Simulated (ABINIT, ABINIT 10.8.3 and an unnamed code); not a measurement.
## Do two plane-wave codes agree on ZrSe3 (P2_1/m)?

Wanted: a cross-check of GW on ZrSe3 (P2_1/m) between programs and kinds of potentials.

Calculated with ABINIT 10.8.3 and the unnamed code; LDA and many-body steps on it, plane waves.

## 1. Starting point

It takes space group P2_1/m (No. 11, monoclinic). The conventional cell has a = 5.411 Å, b = 3.749 Å, c = 9.444 Å, α = 90.00°, β = 97.48°, γ = 90.00°. Nearest to Zr lie 8 Se at 2.72 to 2.87 Å. Nearest to Se lie 4 Zr at 2.72 to 2.87 Å. Nearest to Se lie 1 Se at 2.34 Å and 2 Zr at 2.73 Å. Nearest to Se lie 1 Se at 2.34 Å and 2 Zr at 2.74 Å. Farther neighbours and most contacts between anions are not listed.

The cell and positions come from the Crystallography Open Database and are kept as given unless a step says otherwise.

## 2. Empty states on the mesh, 2×4×1 mesh, 430 bands

This step: ABINIT 10.8.3; DFT, LDA, plane waves, norm-conserving pseudopotentials.

The sums over transitions need many empty states on a uniform mesh; this step solves for them.

File run.abi:

```
acell 3*1.0 Angstrom
rprim 
  5.410900000000 -0.000000000000 -0.000000000000
  -0.000000000000 3.748800000000 0.000000000000
  -1.229420909100 0.000000000000 9.363634990100
ntypat 2
znucl 40 34
natom 8
typat 1 1 2 2 2 2 2 2
xred 
  0.285000000000 0.250000000000 0.656000000000
  0.715000000000 0.750000000000 0.344000000000
  0.762000000000 0.250000000000 0.554000000000
  0.238000000000 0.750000000000 0.446000000000
  0.456000000000 0.250000000000 0.174000000000
  0.544000000000 0.750000000000 0.826000000000
  0.888000000000 0.250000000000 0.169000000000
  0.112000000000 0.750000000000 0.831000000000
pp_dirpath "pseudos"
pseudos "Zr.upf, Se.upf"
ecut 48
ngkpt 2 4 1
nshiftk 1
shiftk 0 0 0
kptopt 1
chksymbreak 0
iscf -2
irdden 1
istwfk *1
nband 430
nbdbuf 38
tolwfr 1e-09
nstep 60
prtvol 0
indata_prefix "in"
outdata_prefix "out"
tmpdata_prefix "tmp"
```

Command:

```
$ OMP_NUM_THREADS=2 mpirun -n 6 abinit run.abi > log
```

Numbers of over 12 decimals in the logs are rounded to 6 here.

Output:

```text
.Version 10.8.3 of ABINIT. v10.8.2 released Aug 2026.

 Symmetries : space group P2_1/m (# 11); Bravais mP (primitive monocl.)
[... echo of the input left out ...]
== DATASET  1 ==================================================================
-   mpi_nproc: 6, omp_nthreads: 2 (-1 if OMP is not activated)

--- !DatasetInfo
iteration_state: {dtset: 1, }
dimensions: {natom: 8, nkpt: 6, mband: 430, nsppol: 1, nspinor: 1, nspden: 1, mpw: 20400, }
cutoff_energies: {ecut:  48.0, pawecutdg:  -1.0, }
[...]
2.99491    2.99770    2.99933    3.00871    3.00896    3.01270    3.01762    3.03212
   3.03286    3.03852    3.05066    3.05267    3.05480    3.05864    3.06404    3.07966
   3.08505    3.08897    3.09293    3.10133    3.10798    3.11354
 prteigrs : prtvol=0 or 1, do not print more k-points.

== END DATASET(S) ==============================================================
================================================================================

 -outvars: echo values of variables after computation  --------
            nband         430
             nkpt           6
          spgroup          11
 [... the other variables as echoed above ...]

 Calculation completed.
```

Wall time 6 min (6 MPI ranks of Arm Neoverse V2, shared host); peak memory 1.7 GiB; 57 min of CPU time.

This step gave:

| Item | Value |
| --- | --- |
| gap | 0.2917 eV |
| k of the valence top | 0, 0, 0 |
| k of the conduction bottom | 0.5, 0, 0 |
| least direct gap | 0.5951 eV |
| k points computed | 6 |
| lowest point of the top converged band, above the valence top | 70.3493 eV |

On this mesh the gap is 0.292 eV.

The density comes from a self-consistent run that is not shown.

## 3. Screening, 2×4×1 mesh, 209 bands, screening to 114.3 eV

The RPA dielectric matrix is built and inverted for each q.

This step: RPA screening on LDA, plane waves, norm-conserving pseudopotentials.

Edit run.abi of step 2 so:

```diff
@@ -26,10 +26,11 @@
 chksymbreak 0
-iscf -2
-irdden 1
 istwfk *1
-nband 430
-nbdbuf 38
-tolwfr 1e-09
-nstep 60
-prtvol 0
+occopt 1
+irdwfk 1
+optdriver 3
+nband 209
+ecuteps 4.2
+inclvkb 2
+awtr 1
+symchi 1
 indata_prefix "in"
```

Command:

```
$ OMP_NUM_THREADS=1 mpirun -n 16 abinit run.abi > log
```

Output:

```text
.Version 10.8.3 of ABINIT. v10.8.2 released Aug 2026.

 Symmetries : space group P2_1/m (# 11); Bravais mP (primitive monocl.)
[... echo of the input left out ...]
== DATASET  1 ==================================================================
-   mpi_nproc: 16, omp_nthreads: 1 (-1 if OMP is not activated)

--- !DatasetInfo
iteration_state: {dtset: 1, }
dimensions: {natom: 8, nkpt: 6, mband: 209, nsppol: 1, nspinor: 1, nspden: 1, mpw: 20400, }
cutoff_energies: {ecut:  48.0, pawecutdg:  -1.0, }
electrons: {nelect:   1.68000000E+02, charge:   0.00000000E+00, occopt:   1.00000000E+00, tsmear:   1.00000000E-02, }

 SCREENING: Calculation of the susceptibility and dielectric matrices

 Based on a program developped by R.W. Godby, V. Olevano, G. Onida, and L. Reining.
 Incorporated in ABINIT by V. Olevano, G.-M. Rignanese, and M. Torrent.
.Using double precision arithmetic ; gwpc =  8

[... cell and pseudopotentials left out ...]
--------------------------------------------------------------------------------

 ==== K-mesh for the wavefunctions ====
 Number of points in the irreducible wedge :     6
[... list of points left out ...]
 Together with  4 symmetry operations and time-reversal symmetry
 yields     8 points in the full Brillouin Zone.

 ==== Q-mesh for the screening function ====
 Number of points in the irreducible wedge :     6
[... list of points left out ...]
 Together with  4 symmetry operations and time-reversal symmetry
 yields     8 points in the full Brillouin Zone.

 setmesh: FFT mesh size selected  =    45x   30x   72
          total number of points  =        97200

 vcoul_init : cutoff-mode = AUXILIARY_FUNCTION
 q-points for optical limit:   1
     1)      0.000010    0.000020    0.000030

- screening: taking advantage of time-reversal symmetry
- Maximum band index for partially occupied states nbvw = 84
- Remaining bands to be divided among processors   nbcw = 125
- Number of bands treated by each node ~7

 Number of electrons calculated from density =  168.0000; Expected =  168.0000
 average of density, n =  0.131071
 r_s =    1.2212
 omega_plasma =   34.9228 [eV]

 calculating chi0 at frequencies [eV] :
  1    0.000000E+00    0.000000E+00
  2    0.000000E+00    3.492278E+01

--------------------------------------------------------------------------------
  q-point number  1        q = ( 0.000000, 0.000000, 0.000000) [r.l.u.]
--------------------------------------------------------------------------------
[... chi0 elements left out ...]
 For q-point:  0.000010 0.000020 0.000030
  dielectric constant =  17.0457
  dielectric constant without local fields =  19.7442

  Average fulfillment of the sum rule on Im[epsilon] for q-point    1 :     30.17  [%]
[... wings left out ...]
  q-point number  2        q = ( 0.500000, 0.000000, 0.000000) [r.l.u.]
--------------------------------------------------------------------------------
[... chi0 elements left out ...]
  Average fulfillment of the sum rule on Im[epsilon] for q-point    2 :     31.79  [%]

 [... 4 further q-points ...]
```

Elapsed: 2.3 min, on 16 MPI ranks; peak memory 20 GiB; 37 min of CPU time.

This step gave:

| Property | Result |
| --- | --- |
| ε∞ with local fields, on this mesh, along the program's q direction | 17.05 |
| the same without local fields | 19.74 |
| plasma frequency | 34.92 eV |
| plane waves in the screening matrix | 521 |

Local fields lower ε∞ by 14 %. On a Γ-centred mesh this coarse the value itself is usually too large, while a short band sum pulls it down.

## 4. ABINIT, norm-conserving, Godby-Needs plasmon pole

The self-energy is evaluated for the states that the input lists, and the levels follow from it, in one-shot runs by the linearised quasiparticle equation.

This step: G0W0 on LDA, plane waves, norm-conserving pseudopotentials.

Edit run.abi of step 3 so:

```diff
@@ -29,8 +29,17 @@
 irdwfk 1
-optdriver 3
+optdriver 4
 nband 209
+gwcalctyp 0
+ecutsigx 48
+symsigma 1
+nkptgw 2
+kptgw 
+  0.0000000000 0.0000000000 0.0000000000
+  0.5000000000 0.0000000000 0.0000000000
+bdgw 
+  83 86
+  83 86
 ecuteps 4.2
-inclvkb 2
-awtr 1
-symchi 1
+irdscr 1
+ppmodel 1
 indata_prefix "in"
```

Output:

```text
.Version 10.8.3 of ABINIT. v10.8.2 released Aug 2026.

 Symmetries : space group P2_1/m (# 11); Bravais mP (primitive monocl.)
[... echo of the input left out ...]
== DATASET  1 ==================================================================
-   mpi_nproc: 16, omp_nthreads: 1 (-1 if OMP is not activated)

--- !DatasetInfo
iteration_state: {dtset: 1, }
dimensions: {natom: 8, nkpt: 6, mband: 209, nsppol: 1, nspinor: 1, nspden: 1, mpw: 20400, }
cutoff_energies: {ecut:  48.0, pawecutdg:  -1.0, }
electrons: {nelect:   1.68000000E+02, charge:   0.00000000E+00, occopt:   1.00000000E+00, tsmear:   1.00000000E-02, }

 SIGMA: Calculation of the GW corrections

 Based on a program developped by R.W. Godby, V. Olevano, G. Onida, and L. Reining.
 Incorporated in ABINIT by V. Olevano, G.-M. Rignanese, and M. Torrent.
.Using double precision arithmetic ; gwpc =  8

[... cell and pseudopotentials left out ...]
--------------------------------------------------------------------------------

 ==== K-mesh for the wavefunctions ====
 Number of points in the irreducible wedge :     6
[... list of points left out ...]
 Together with  4 symmetry operations and time-reversal symmetry
 yields     8 points in the full Brillouin Zone.

 ==== Q-mesh for screening function ====
 Number of points in the irreducible wedge :     6
[... list of points left out ...]
 Together with  4 symmetry operations and time-reversal symmetry
 yields     8 points in the full Brillouin Zone.

 vcoul_init : cutoff-mode = AUXILIARY_FUNCTION
 q-points for optical limit:   1
     1)      0.000010    0.000020    0.000030
 setmesh: FFT mesh size selected  =    72x   48x  120
          total number of points  =       414720

 Number of electrons calculated from density =  168.0000; Expected =  168.0000
 average of density, n =  0.131071
 r_s =    1.2212
 omega_plasma =   34.9228 [eV]

 === KS Band Gaps ===
  >>>> For spin  1
   Minimum direct gap =   0.5953 [eV], located at k-point      :   0.5000  0.0000  0.0000
   Fundamental gap    =   0.2918 [eV], Top of valence bands at :   0.0000  0.0000  0.0000
                                       Bottom of conduction at :   0.5000  0.0000  0.0000
 SIGMA fundamental parameters:
 PLASMON POLE MODEL  1
 number of plane-waves for SigmaX                20343
 number of plane-waves for SigmaC and W            521
 number of plane-waves for wavefunctions         20343
 number of bands                                   209
 number of independent spin polarizations            1
 number of spinorial components                      1
 number of k-points in IBZ                           6
 number of q-points in IBZ                           6
 number of symmetry operations                       4
 number of k-points in BZ                            8
 number of q-points in BZ                            8
 number of frequencies for dSigma/dE                 9
 frequency step for dSigma/dE [eV]                0.25
 number of omega for Sigma on real axis              0
 max omega for Sigma on real axis  [eV]           0.00
 zcut for avoiding poles [eV]                     0.10

 EPSILON^-1 parameters (SCR file):
 dimension of the eps^-1 matrix on file            521
 dimension of the eps^-1 matrix used               521
 number of plane-waves for wavefunctions         20343
 number of bands                                   209
 number of q-points in IBZ                           6
 number of frequencies                               2
 number of real frequencies                          1
 number of imag frequencies                          1

 matrix elements of self-energy operator (all in [eV])

 Perturbative Calculation

--- !SelfEnergy_ee
iteration_state: {dtset: 1, }
kpoint     : [   0.000,    0.000,    0.000, ]
spin       : 1
KS_gap     :    0.626
QP_gap     :    1.028
Delta_QP_KS:    0.401
data: !SigmaeeData |
     Band     E0 <VxcDFT>   SigX SigC(E0)      Z dSigC/dE  Sig(E)    E-E0       E
       83   6.127 -15.080 -16.276   1.862   0.794  -0.259 -14.551   0.530   6.656
       84   6.253 -15.341 -16.921   2.243   0.795  -0.258 -14.814   0.526   6.779
       85   6.879 -13.260  -8.379  -3.716   0.797  -0.254 -12.332   0.928   7.807
       86   7.247 -13.681  -8.102  -4.263   0.793  -0.261 -12.637   1.044   8.290

--- !SelfEnergy_ee
iteration_state: {dtset: 1, }
kpoint     : [   0.500,    0.000,    0.000, ]
spin       : 1
KS_gap     :    0.595
QP_gap     :    1.172
Delta_QP_KS:    0.577
data: !SigmaeeData |
     Band     E0 <VxcDFT>   SigX SigC(E0)      Z dSigC/dE  Sig(E)    E-E0       E
       83   5.878 -15.025 -16.693   2.218   0.794  -0.260 -14.588   0.436   6.314
       84   5.949 -15.079 -16.666   2.148   0.794  -0.260 -14.633   0.446   6.395
       85   6.545 -14.133 -10.081  -2.762   0.793  -0.262 -13.111   1.022   7.567
       86   6.885 -14.406 -10.124  -2.896   0.792  -0.262 -13.308   1.098   7.983

== END DATASET(S) ==============================================================
================================================================================

 -outvars: echo values of variables after computation  --------
           etotal      0.0000000000E+00
            nband         209
             nkpt           6
          spgroup          11
 [... the other variables as echoed above ...]

 Calculation completed.
```

Wall time 16 s (16 MPI ranks); peak memory 7 GiB.

Numbers from this step:

```
G0W0 gap on the points computed              : 0.7880 eV
starting gap on the mesh                     : 0.2917 eV
k of the valence top                         : 0, 0, 0
k of the conduction bottom                   : 0.5, 0, 0
Z at the valence top                         : 0.795
Z at the conduction bottom                   : 0.793
least direct G0W0 gap on the computed points : 1.028 eV
```

The gap on the mesh goes from 0.29 eV to 0.79 eV, a correction of +0.50 eV.

[end of part 1 of 2]

[Paths, hosts, dates, memory and timing lines, banners, echoed tables and standing remarks are left out of the program output.]

[Logs are printed without paths, hosts, clocks, repeated set-up lines and the standing remarks that a program may print on its own settings, such as how far it seeks lower states.]

[Runs of the session that timed out or met a known fault of the program may be left out.]

[Hosts, paths, dates, database ids (printed as entryN), source tags and the programs' standing remarks are cut or masked in the printed files.]

[G0W0 gaps are taken among the corrected bands and points alone; a level outside them can change the order at an edge.]

[Where the unnamed code stands beside ABINIT at settings called matched, ABINIT's density can come from a denser mesh and the files from another edition; pairs whose starting gaps differed by over 0.03 eV were left out, so agreement reads better than it is.]
